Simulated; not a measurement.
## YbP: which magnetic order is lowest

Aim: find out whether YbP carries moments, and which collinear order costs least.

Calculated with an electronic-structure code; PBE with U = 6 eV on Yb f; plane-wave spin-polarised DFT, collinear, default PAW files, self-consistent single point.

**1. The starting structure**

Symmetry: Fm-3m, No. 225, cubic system. The conventional cell has a = 5.551 Å, b = 5.551 Å, c = 5.551 Å, α = 90.00°, β = 90.00°, γ = 90.00°. Yb has 6 P at 2.78 Å nearest. Nearest to P lie 6 Yb at 2.78 Å. Farther neighbours are not listed.

**2. Start 1: ferro +**

The first start has every moment pointing the same way.

input.yaml

```yaml
crystal:
  lattice:
    - [0.0, 2.77575, 2.77575]
    - [2.77575, 0.0, 2.77575]
    - [2.77575, 2.77575, 0.0]
  atoms:
    - { symbol: Yb, position: [0.5, 0.5, 0.5], spin: 1.0 }
    - { symbol: P, position: [0.0, 0.0, 0.0] }
magnetization:
  spin_polarized: true
kpoints:
  mp_grid: { grid: [14, 14, 14] }
hamiltonian:
  xc: pbe
  hubbard: { sites: [{ species: Yb, l: f, u_eff: 6.0 }] }
scf:
  occupations: { method: fermi_dirac, width: 0.1 }
checkpoint:
  write: ground.run
  compress: false
  write_wavefunctions: false
  write_every: 100000
```

Command:

```console
> dft run input.yaml --threads 2 --pin off --max-ram 5120MiB --backend cpu --events-out ev --progress --plain --runs-dir out
```

Numbers of over 12 decimals in the logs are rounded to 6 here.

Log:

```text
Yb: projections on atomic orbitals take those of the free atom [Kr 4d10] 4f14 5s2 5p6 5d0 6s2, of charge +0.00 (hamiltonian.pseudopotentials.projection_atoms); the dataset's partial waves leave at most 1.5e-4 of an orbital's norm unspanned inside its sphere
P: projections on atomic orbitals take those of the free atom [Ne] 3s2 3p3, of charge +0.00 (hamiltonian.pseudopotentials.projection_atoms); the dataset's partial waves leave at most 1.0e-7 of an orbital's norm unspanned inside its sphere
Engine: dft, aarch64-unknown-linux-gnu
Pseudopotentials: kind: paw
Pseudopotential: Yb, paw, valence charge 24, recommended cutoff 420 eV (normal), Yb.paw
Pseudopotential: P, paw, valence charge 5, recommended cutoff 420 eV (normal), P.paw
Functional definition: PBE
  parameter kappa = 0.804
  parameter beta = 0.066725
  exchange = pbe_x(kappa = kappa, mu = beta*pi^2/3)
  correlation = pbe_c(beta = beta)
Crystal: 2 atoms, lattice volume = 42.773 Å³
Basis set: ecut = 420 eV, 869 PW (Γ)
Bands: 21, of which v1, the nominal top of the filled ones, is band 15 counted from 1 (14 counted from 0)
Symmetry: 48 space group operations
Space group: Fm-3m (ITA 225), of the structure as read, at distance tolerance 3.5e-5 Å
Magnetic group: BNS 225.116 (UNI 1618), of the structure as read, at distance tolerance 3.5e-5 Å
k-points: 104 of 2744
Non-local potential: Yb, projectors of the file, l = 0: 3, l = 1: 2, l = 2: 2, l = 3: 3
Non-local potential: P, projectors of the file, l = 0: 2, l = 1: 2, l = 2: 2
PAW form: soft (Blöchl's): semilocal exchange-correlation on the pseudo side does not see the compensation charge
PAW one-centre angular grid: Yb, 590 points (default); XC on 64 Gauss nodes
PAW one-centre angular grid: P, 110 points (default); XC on 64 Gauss nodes
Initial density: superposition of atomic densities (chi_scale 0.1, normalization cell)
Initial wavefunctions: pseudopotential atomic-orbital guess
Functional: x = pbe(κ = 0.804, μ = 0.219515), c = pbe(β = 0.066725)
iter 1 solved again at ethr=2.76e-3 eV; its pass at ethr=3.10e-3 eV (dr2=8.01e-1 eV) is discarded
SCF iter   1: F=—  HF=-14552.107187 eV  |F-HF|=—  |Δ(HF+E_count)|=         —  Δρ=5.33e-2 (↑5.33e-2 ↓4.72e-2)  dr2=5.08e0  dr2_m=4.42e-3  M=0.946 μB ∫|m|=0.946 μB  β_m=0.30  ethr=2.76e-3  ⟨swp⟩=1.1  Hψ=27916  notcnv=0
preconditioner: auto → Kerker (q_TF=auto, 2.557 Å⁻¹)  [metal: Δε(μ)=0.019 eV  Ē_g=12.707 eV  σ=0.100 eV  W_gap=0.05  n_scr=14 (ndim 8)  ℏωp=29.5 eV  f_vac=0.000  D(μ)=0.85/eV (n_scr^D=0)]
spin=Collinear: Kerker preconditioning applied to the charge; magnetization (m = ρ↑ − ρ↓) channel mixes plain (no charge-response kernel on spin).
SCF iter   2: F=—  HF=-14551.998006 eV  |F-HF|=—  |Δ(HF+E_count)|=   1.09e-1  Δρ=2.92e-2 (↑2.92e-2 ↓2.28e-2)  dr2=1.77e0  dr2_m=6.55e-3  M=0.915 μB ∫|m|=0.915 μB  β_m=0.37  ethr=2.76e-3  ⟨swp⟩=2.8  Hψ=9056  notcnv=0
SCF iter   3: F=—  HF=-14551.972553 eV  |F-HF|=—  |Δ(HF+E_count)|=   2.55e-2  Δρ=2.59e-2 (↑1.94e-2 ↓2.59e-2)  dr2=1.21e0  dr2_m=5.67e-3  M=0.989 μB ∫|m|=0.995 μB  β_m=0.32  ethr=2.76e-3  ⟨swp⟩=1.5  Hψ=6241  notcnv=0
SCF iter   4: F=—  HF=-14551.967258 eV  |F-HF|=—  |Δ(HF+E_count)|=   5.29e-3  Δρ=8.71e-3 (↑5.32e-3 ↓8.71e-3)  dr2=1.12e-1  dr2_m=3.25e-3  M=1.001 μB ∫|m|=1.016 μB  β_m=0.52  ethr=2.76e-3  ⟨swp⟩=2.8  Hψ=9390  notcnv=0
SCF iter   5: F=—  HF=-14551.951711 eV  |F-HF|=—  |Δ(HF+E_count)|=   1.55e-2  Δρ=2.66e-3 (↑2.63e-3 ↓2.66e-3)  dr2=1.30e-2  dr2_m=6.52e-5  M=0.992 μB ∫|m|=1.005 μB  β_m=0.76  ethr=3.86e-4  ⟨swp⟩=2.6  Hψ=10642  notcnv=0
SCF iter   6: F=—  HF=-14551.986449 eV  |F-HF|=—  |Δ(HF+E_count)|=   3.47e-2  Δρ=5.10e-3 (↑1.02e-3 ↓5.10e-3)  dr2=9.08e-3  dr2_m=2.76e-3  M=0.958 μB ∫|m|=0.967 μB  β_m=0.88  ethr=4.49e-5  ⟨swp⟩=2.0  Hψ=7544  notcnv=0
SCF iter   7: F=—  HF=-14552.003225 eV  |F-HF|=—  |Δ(HF+E_count)|=   1.68e-2  Δρ=2.84e-3 (↑5.81e-4 ↓2.84e-3)  dr2=3.45e-3  dr2_m=9.74e-4  M=0.943 μB ∫|m|=0.950 μB  β_m=0.94  ethr=3.13e-5  ⟨swp⟩=2.6  Hψ=8914  notcnv=0
SCF iter   8: F=—  HF=-14552.013852 eV  |F-HF|=—  |Δ(HF+E_count)|=   1.06e-2  Δρ=2.96e-3 (↑4.02e-4 ↓2.96e-3)  dr2=3.79e-3  dr2_m=9.33e-4  M=0.928 μB ∫|m|=0.933 μB  β_m=0.59  ethr=1.19e-5  ⟨swp⟩=2.4  Hψ=7725  notcnv=0
SCF iter   9: F=—  HF=-14552.021511 eV  |F-HF|=—  |Δ(HF+E_count)|=   7.66e-3  Δρ=4.44e-4 (↑1.45e-4 ↓4.44e-4)  dr2=7.18e-5  dr2_m=1.74e-5  M=0.919 μB ∫|m|=0.922 μB  β_m=0.80  ethr=1.19e-5  ⟨swp⟩=2.6  Hψ=8234  notcnv=0
[...]
the search's bands could not separate two orbital orders of the open f shells, so an SCF was run in each to a loose threshold (23 iterations in all; the second only if the first converged). The order that converged lower by more than 1 meV is used, otherwise the one that the bands rank lower
Symmetry: 12 space group operations
k-points: 288 of 2744
Initial density: handed on by an earlier stage of this run
[...]
preconditioner: auto → Kerker (q_TF=auto, 2.557 Å⁻¹)  [metal: Δε(μ)=0.021 eV  Ē_g=14.912 eV  σ=0.100 eV  W_gap=0.05  n_scr=14 (ndim 8)  ℏωp=29.5 eV  f_vac=0.000  D(μ)=0.38/eV (n_scr^D=0)]
spin=Collinear: Kerker preconditioning applied to the charge; magnetization (m = ρ↑ − ρ↓) channel mixes plain (no charge-response kernel on spin).
[...]
SCF iter  14: F=—  HF=-14552.100015 eV  |F-HF|=—  |Δ(HF+E_count)|=   9.05e-5  Δρ=5.79e-4 (↑7.08e-5 ↓5.79e-4)  dr2=1.53e-4  dr2_m=3.12e-5  M=0.727 μB ∫|m|=0.738 μB  β_m=0.71  ethr=7.79e-7  ⟨swp⟩=2.1  Hψ=20025  notcnv=0  defer=323
SCF iter  15: F=—  HF=-14552.100010 eV  |F-HF|=—  |Δ(HF+E_count)|=   5.16e-6  Δρ=4.71e-5 (↑2.71e-5 ↓4.71e-5)  dr2=2.11e-6  dr2_m=1.06e-7  M=0.728 μB ∫|m|=0.739 μB  β_m=0.85  ethr=5.29e-7  ⟨swp⟩=2.3  Hψ=19382  notcnv=0  defer=323
SCF iter  16: F=—  HF=-14552.100012 eV  |F-HF|=—  |Δ(HF+E_count)|=   1.89e-6  Δρ=6.25e-5 (↑8.20e-6 ↓6.25e-5)  dr2=1.47e-6  dr2_m=3.77e-7  M=0.728 μB ∫|m|=0.738 μB  β_m=0.93  ethr=7.27e-9  ⟨swp⟩=3.4  Hψ=26841  notcnv=0  defer=323
SCF iter  17: F=—  HF=-14552.100012 eV  |F-HF|=—  |Δ(HF+E_count)|=   4.03e-7  Δρ=1.60e-5 (↑2.50e-6 ↓1.60e-5)  dr2=8.16e-8  dr2_m=2.53e-8  M=0.728 μB ∫|m|=0.738 μB  β_m=0.96  ethr=3.45e-10  ⟨swp⟩=8.4  Hψ=61008  notcnv=0
SCF iter  18: F=-14552.100013 eV  HF=-14552.100013 eV  |F-HF|=2.72e-8  |Δ(HF+E_count)|=   2.12e-7  Δρ=3.98e-6 (↑1.25e-6 ↓3.98e-6)  dr2=4.65e-9  dr2_m=1.94e-9  M=0.728 μB ∫|m|=0.739 μB  ethr=2.82e-10  ⟨swp⟩=5.4  Hψ=50988  notcnv=0
SCF 1 converged in 18 iterations: F = -14552.100013 eV  dr2 = 4.65e-9
  greatest PAW one-centre occupation: 0.997 electrons in one spin orbital (limit 2), on the Yb atom at site 0 (counted from 0), in its partial waves of l = 0
Initial density: read from a saved state, or passed on in memory by an earlier SCF of this step, an earlier step, the calling program or the single point that the run made first
Starting moments: Σ|m| = 1 μB on 1 of 2 sites; this step starts from the density that it was given
Initial wavefunctions: those read from a saved state, or passed on in memory by an earlier step or the calling program
iter 1 solved again at ethr=1.61e-11 eV; its pass at ethr=3.45e-6 eV (dr2=4.65e-9 eV) is discarded
SCF iter   1: F=—  HF=-14552.100013 eV  |F-HF|=—  |Δ(HF+E_count)|=         —  Δρ=3.98e-6 (↑1.26e-6 ↓3.98e-6)  dr2=4.65e-9  dr2_m=1.94e-9  M=0.728 μB ∫|m|=0.739 μB  ethr=1.61e-11  ⟨swp⟩=1.9  Hψ=76091  notcnv=0
preconditioner: auto → Kerker (q_TF=auto, 2.557 Å⁻¹)  [metal: Δε(μ)=0.006 eV  Ē_g=13.934 eV  σ=0.100 eV  W_gap=0.02  n_scr=14 (ndim 8)  ℏωp=29.5 eV  f_vac=0.000  D(μ)=2.24/eV (n_scr^D=14)]
spin=Collinear: Kerker preconditioning applied to the charge; magnetization (m = ρ↑ − ρ↓) channel mixes plain (no charge-response kernel on spin).
SCF iter   2: F=—  HF=-14552.100018 eV  |F-HF|=—  |Δ(HF+E_count)|=   5.21e-6  Δρ=3.94e-4 (↑9.79e-5 ↓3.94e-4)  dr2=1.05e-4  dr2_m=9.47e-6  M=0.732 μB ∫|m|=0.743 μB  ethr=3.45e-6  ⟨swp⟩=2.0  Hψ=56909  notcnv=0
SCF iter   3: F=—  HF=-14552.100013 eV  |F-HF|=—  |Δ(HF+E_count)|=   5.21e-6  Δρ=1.29e-5 (↑4.22e-6 ↓1.29e-5)  dr2=4.85e-8  dr2_m=2.61e-8  M=0.728 μB ∫|m|=0.739 μB  ethr=3.45e-10  ⟨swp⟩=3.0  Hψ=39364  notcnv=0
SCF iter   4: F=-14552.100013 eV  HF=-14552.100013 eV  |F-HF|=1.51e-10  |Δ(HF+E_count)|=   4.54e-8  Δρ=5.26e-7 (↑2.55e-7 ↓5.26e-7)  dr2=2.00e-10  dr2_m=1.28e-11  M=0.728 μB ∫|m|=0.739 μB  ethr=3.45e-10  ⟨swp⟩=1.3  Hψ=26744  notcnv=0
an SCF along what the orbitals of the run's state read of its open shells (or to have them read: on a GPU, or by another smearing), with 36 of the crystal's symmetry operations given up (288 k-points in place of 104), reached no lower state that the run goes on to. This is no proof of a minimum
SCF converged after 62 iterations (44 of them in the search for the orbital order of the open f shells)
Magnetization: 0.7281 μB (14.8640 up, 14.1360 down)
Absolute magnetization: 0.7366 μB (∫|ρ↑−ρ↓|, with the PAW one-centre terms)
Spin contamination: 0.0365 ħ² per cell (⟨S²⟩ above its minimum at these occupations)
Per-site moments (μB) at R_I (Å): [(0.701162, 1.144997), (0.0090694, 1.144997)]
Free energy (F): -14552.100013 eV
Harris-Foulkes:  -14552.100013 eV  (|F-HF|=2.72e-8)
Internal energy: -14552.030450 eV  (E = F + TS)
E sigma→0 (E₀):  -14552.065231 eV
Entropy (-TS):   -0.069563 eV (-34.781 meV/atom)
Fermi energy:    11.492708 eV
--- Per-component energies (eV) ---
  E_band       = 0.166475
  E_kinetic    = 439.118378
  E_local      = -6167.895327  (includes V_loc(G=0)·N_el)
  E_nonlocal   = 548.975881
  E_hartree    = 2675.694821
  E_xc         = -232.403573
  E_vxc        = -274.077679  (∫ρ·V_xc dr)
  E_hubbard    = 0.717341  (on-site DFT+U / exact-exchange correction)
  E_vhub       = -38.443957  (the Hubbard potential's part of the band-sum identity)
  E_paw        = -7903.396621  (= ΣΔE_a)
  E_vpaw       = 141.094255  (= ΣTr[D̂ρ^β])
  E_aug_tail   = 0.000006  (compensation charges beyond the density's cutoff)
  E_ewald      = -3912.841356
  E_smearing   = -0.069563  (= −TS)
  E_closure    = -0.000000  (closes the sum)
  Σ components = -14552.100013   (vs F -14552.100013, Δ=0.00e0)
--- Band table (eV; the first three rows and the last of 576) ---
  k-point 0 ↑: bands = [... 11 lower, 6.8434, 12.6780, 12.7228, 12.7228, 14.0766, 14.1261, 14.1261, 14.9707, ... 2 higher]
  k-point 1 ↑: bands = [... 11 lower, 6.8437, 12.1816, 12.3746, 12.4133, 14.2245, 14.2605, 14.3307, 15.3301, ... 2 higher]
  k-point 2 ↑: bands = [... 11 lower, 6.8445, 11.1847, 11.7962, 11.8336, 14.5240, 14.5626, 14.5638, 16.1753, ... 2 higher]
  k-point 287 ↓: bands = [... 11 lower, 7.3706, 10.1543, 10.1543, 11.5556, 16.4006, 17.4710, 17.4710, 17.4939, ... 2 higher]
Occupation matrices written to <dir>
```

Run time: 3.4 min. Hardware: 2 threads of Arm Neoverse V2, shared host; peak memory 1.5 GiB.

In the SCF lines HF is the Harris–Foulkes energy and dr2 the Hartree energy of the density residual, in eV; the loop may stop once dr2 is under the threshold and the program's other checks hold. Hψ counts applications of the Hamiltonian.

Site moment by atom:

| atom | site moment (μB) |
| --- | --- |
| Yb1 | 0.701 |
| P2 | 0.009 |

The run ends ferromagnetic, with moments up to 0.701 μB.

**3. Run 2 (antiferro q=(0,1/2,1/2) +−)**

Wavevectors q are in fractions of the reciprocal vectors of the first cell as typed.

Now an order with opposed moments, at the same cutoff and smearing.

The shells start from the occupation matrices of the lowest run so far, in the hope that the orders share one orbital state.

This order needs a doubled cell of 4 atoms.

input.yaml

```yaml
crystal:
  lattice:
    - [0.0, 2.77575, 2.77575]
    - [5.5515, 0.0, 5.5515]
    - [5.5515, 2.77575, 2.77575]
  atoms:
    - { symbol: Yb, position: [0.5, 0.0, 0.5], spin: 1.0 }
    - { symbol: Yb, position: [0.5, 0.5, 0.5], spin: -1.0 }
    - { symbol: P, position: [0.0, 0.0, 0.0] }
    - { symbol: P, position: [0.0, 0.5, 0.0] }
magnetization:
  spin_polarized: true
kpoints:
  mp_grid: { grid: [14, 7, 14] }
hamiltonian:
  xc: pbe
  hubbard:
    occupation_matrices:
      a0_more:
        matrix:
          - [0.9977, 0.0, 0.0, 0.0, 0.0, 0.0, 0.0]
          - [0.0, 0.9979, 0.0, 0.0, 0.0, 0.0002, 0.0]
          - [0.0, 0.0, 0.9979, 0.0, 0.0, 0.0, -0.0002]
          - [0.0, 0.0, 0.0, 0.998, 0.0, 0.0, 0.0]
          - [0.0, 0.0, 0.0, 0.0, 0.998, 0.0, 0.0]
          - [0.0, 0.0002, 0.0, 0.0, 0.0, 0.9978, 0.0]
          - [0.0, 0.0, -0.0002, 0.0, 0.0, 0.0, 0.9978]
      a0_less:
        matrix:
          - [0.7728, -0.1376, -0.1376, 0.0, 0.0412, 0.1776, -0.1776]
          - [-0.1376, 0.9135, -0.0842, 0.0, 0.0252, 0.109, -0.1088]
          - [-0.1376, -0.0842, 0.9135, 0.0, 0.0252, 0.1088, -0.109]
          - [0.0, 0.0, 0.0, 0.998, 0.0, 0.0, 0.0]
          - [0.0412, 0.0252, 0.0252, 0.0, 0.9904, -0.0326, 0.0326]
          - [0.1776, 0.109, 0.1088, 0.0, -0.0326, 0.8572, 0.1404]
          - [-0.1776, -0.1088, -0.109, 0.0, 0.0326, 0.1404, 0.8572]
    sites:
      - { site: 0, l: f, u_eff: 6.0, starting_ns: [{ spin: up, occupation_matrix: a0_more }, { spin: down, occupation_matrix: a0_less }] }
      - { site: 1, l: f, u_eff: 6.0, starting_ns: [{ spin: up, occupation_matrix: a0_less }, { spin: down, occupation_matrix: a0_more }] }
scf:
  occupations: { method: fermi_dirac, width: 0.1 }
  lower_state_search: "off"
checkpoint:
  write: ground.run
  compress: false
  write_wavefunctions: false
  write_every: 100000
```

Log:

```text
Warning: crystal.symmetry: narrowed to the stabiliser of the occupation matrices — unitary ops 16 → 2, anti-unitary 16 → 2; lowered by the specified shells (site 0, l: f), (site 1, l: f); largest admitted image defect 4.4e-16, smallest excluded 7.4e-5 — at a rounding scale rather than a splitting's, so precision (not physics) most likely lowered the group: (i) a fixed point transcribed at too few decimals — re-emit the block at full precision (to 7 decimals or more, rounded to nearest) from a symmetrised source (a converged report's `n_mat` / `n_mat_spinor`) (of a frozen-density pass: in the run whose state it reads); [rest of the remark cut]
[...]
Crystal: 4 atoms, lattice volume = 85.546 Å³
Basis set: ecut = 420 eV, 1715 PW (Γ)
Bands: 36, of which v1, the nominal top of the filled ones, is band 29 counted from 1 (28 counted from 0)
Symmetry: 2 space group operations
k-points: 688 of 1372
[...]
Starting moments: Σ|m| = 2 μB on 2 of 4 sites
[...]
SCF iter   1: F=—  HF=-29107.525891 eV  |F-HF|=—  |Δ(HF+E_count)|=         —  Δρ=6.61e-2 (↑6.61e-2 ↓6.61e-2)  dr2=1.39e1  dr2_m=5.13e-1  M=0.000 μB ∫|m|=2.062 μB  β_m=1.00  ethr=3.10e-3  ⟨swp⟩=5.9  Hψ=96548  notcnv=0
[...]
SCF iter   7: F=—  HF=-29104.332472 eV  |F-HF|=—  |Δ(HF+E_count)|=   1.42e-1  Δρ=3.91e-2 (↑3.91e-2 ↓3.91e-2)  dr2=2.61e0  dr2_m=5.89e-1  M=0.000 μB ∫|m|=0.465 μB  β_m=0.30  ethr=1.00e-3  ⟨swp⟩=1.7  Hψ=24790  notcnv=0  defer=861
[...]
spin-set hold released at iteration 7 (site moments contracting): the magnetisation degrees of freedom join the quasi-Newton model from the next iteration; the mixer history was flushed
SCF iter   8: F=—  HF=-29104.606588 eV  |F-HF|=—  |Δ(HF+E_count)|=   2.74e-1  Δρ=3.82e-2 (↑3.82e-2 ↓3.82e-2)  dr2=2.71e0  dr2_m=4.05e-1  M=0.000 μB ∫|m|=1.580 μB  β_m=0.17  ethr=1.00e-3  ⟨swp⟩=3.8  Hψ=66083  notcnv=0  defer=902
[...]
SCF iter  26: F=-29104.205076 eV  HF=-29104.205076 eV  |F-HF|=4.06e-8  |Δ(HF+E_count)|=   5.90e-8  Δρ=2.92e-6 (↑2.92e-6 ↓2.92e-6)  dr2=1.54e-8  dr2_m=2.89e-9  M=0.000 μB ∫|m|=1.436 μB  ethr=1.72e-10  ⟨swp⟩=8.8  Hψ=112535  notcnv=0
SCF 1 converged in 26 iterations: F = -29104.205076 eV  dr2 = 1.54e-8
[...]
SCF converged after 26 iterations
Magnetization: 0.0000 μB (29.0000 up, 29.0000 down)
Absolute magnetization: 1.4319 μB (∫|ρ↑−ρ↓|, with the PAW one-centre terms)
[...]
Per-site moments (μB) at R_I (Å): [(0.693223, 1.144997), (-0.693223, 1.144996875), (-0.00277037, 1.144996875), (0.00277037, 1.144997)]
Free energy (F): -29104.205076 eV
[...]
Internal energy: -29104.070980 eV  (E = F + TS)
E sigma→0 (E₀):  -29104.138028 eV
Entropy (-TS):   -0.134097 eV (-33.524 meV/atom)
Fermi energy:    11.486333 eV
[...]
--- Specified on-site occupations, and those of the state reported ---
  electrons in the specified blocks: 26.5754 specified, 26.5944 found
  site 0 (l=f) ↓: largest change of an orbital's occupation 0.0057; electrons 6.3026 specified, 6.3099 found; spectral distance 0.0046
  site 1 (l=f) ↑: largest change of an orbital's occupation 0.0057; electrons 6.3026 specified, 6.3099 found; spectral distance 0.0046
[...]
Occupation matrices written to <dir>
```

It took 2.6 min on 2 threads; peak memory 3 GiB.

Site moment by atom:

| atom | site moment (μB) |
| --- | --- |
| Yb1 | 0.693 |
| Yb2 | -0.693 |
| P3 | -0.003 |
| P4 | 0.003 |

The run ends antiferromagnetic, with moments up to 0.693 μB, 1.26 meV an atom below the first run in free energy.

**4. Start 3: antiferro q=(0,0,1/2) +−**

A self-consistent run from these starting moments shows which magnetic state they lead to.

The shells start from the occupation matrices of the lowest run so far, in the hope that the orders share one orbital state.

This order needs a doubled cell of 4 atoms.

This run holds the same structure in another cell (b 7.851 → 3.926 Å, c 6.799 → 7.851 Å, α 30.0 → 60.0°, β 54.7 → 60.0°).

input.yaml

```yaml
crystal:
  lattice:
    - [0.0, 2.77575, 2.77575]
    - [2.77575, 0.0, 2.77575]
    - [5.5515, 5.5515, 0.0]
  atoms:
    - { symbol: Yb, position: [0.5, 0.5, 0.25], spin: 1.0 }
    - { symbol: Yb, position: [0.5, 0.5, 0.75], spin: -1.0 }
    - { symbol: P, position: [0.0, 0.0, 0.0] }
    - { symbol: P, position: [0.0, 0.0, 0.5] }
magnetization:
  spin_polarized: true
kpoints:
  mp_grid: { grid: [14, 14, 7] }
hamiltonian:
  xc: pbe
  hubbard:
    occupation_matrices:
      a0_more:
        matrix:
          - [0.9976, 0.0, 0.0, 0.0, 0.0, 0.0, 0.0]
          - [0.0, 0.9979, 0.0, 0.0, 0.0, 0.0002, 0.0]
          - [0.0, 0.0, 0.9979, 0.0, 0.0, 0.0, -0.0002]
          - [0.0, 0.0, 0.0, 0.998, 0.0, 0.0, 0.0]
          - [0.0, 0.0, 0.0, 0.0, 0.998, 0.0, 0.0]
          - [0.0, 0.0002, 0.0, 0.0, 0.0, 0.9978, 0.0]
          - [0.0, 0.0, -0.0002, 0.0, 0.0, 0.0, 0.9978]
      a0_less:
        matrix:
          - [0.7747, -0.1369, -0.1357, 0.0009, 0.0405, 0.1767, -0.1765]
          - [-0.1369, 0.9136, -0.0834, 0.0005, 0.0249, 0.109, -0.1086]
          - [-0.1357, -0.0834, 0.9151, 0.0005, 0.0247, 0.1077, -0.1079]
          - [0.0009, 0.0005, 0.0005, 0.998, -0.0002, -0.0007, 0.0007]
          - [0.0405, 0.0249, 0.0247, -0.0002, 0.9906, -0.0321, 0.0321]
          - [0.1767, 0.109, 0.1077, -0.0007, -0.0321, 0.8573, 0.1402]
          - [-0.1765, -0.1086, -0.1079, 0.0007, 0.0321, 0.1402, 0.8576]
    sites:
      - { site: 0, l: f, u_eff: 6.0, starting_ns: [{ spin: up, occupation_matrix: a0_more }, { spin: down, occupation_matrix: a0_less }] }
      - { site: 1, l: f, u_eff: 6.0, starting_ns: [{ spin: up, occupation_matrix: a0_less }, { spin: down, occupation_matrix: a0_more }] }
scf:
  occupations: { method: fermi_dirac, width: 0.1 }
  lower_state_search: "off"
checkpoint:
  write: ground.run
  compress: false
  write_wavefunctions: false
  write_every: 100000
```

Log:

```text
[...]
Crystal: 4 atoms, lattice volume = 85.546 Å³
Basis set: ecut = 420 eV, 1701 PW (Γ)
Bands: 36, of which v1, the nominal top of the filled ones, is band 29 counted from 1 (28 counted from 0)
Symmetry: 2 space group operations
k-points: 688 of 1372
[...]
Starting moments: Σ|m| = 2 μB on 2 of 4 sites
[...]
Free energy (F): -29104.208000 eV
[...]
Internal energy: -29104.077566 eV  (E = F + TS)
E sigma→0 (E₀):  -29104.142783 eV
Entropy (-TS):   -0.130434 eV (-32.608 meV/atom)
Fermi energy:    11.481892 eV
[...]
--- Specified on-site occupations, and those of the state reported ---
  electrons in the specified blocks: 26.5838 specified, 26.5999 found
[...]
Occupation matrices written to <dir>
[key lines of the parts left out:]
SCF converged after 23 iterations
Magnetization: 0.0000 μB (29.0000 up, 29.0000 down)
```

Run time: 2.9 min. Hardware: 2 threads; peak memory 2.9 GiB.

Site moment by atom:

| atom | site moment (μB) |
| --- | --- |
| Yb1 | 0.688 |
| Yb2 | -0.688 |
| P3 | 0.000 |
| P4 | 0.000 |

The run ends antiferromagnetic, with moments up to 0.688 μB, 1.99 meV an atom below the first run in free energy.

[end of part 1 of 2]

[Logs and program files are shortened in this print: banners, set-up blocks, solver, clock and traceback lines can be left out without a mark of their own.]

[Logs are printed without paths, hosts, clocks, repeated set-up lines and the standing remarks that a program may print on its own settings, such as how far it seeks lower states.]

[Hosts, paths, dates, database ids (printed as entryN), source tags and the programs' standing remarks are cut or masked in the printed files.]

[Where a cell is said to come from a database of computed structures, the database is the Materials Project.]
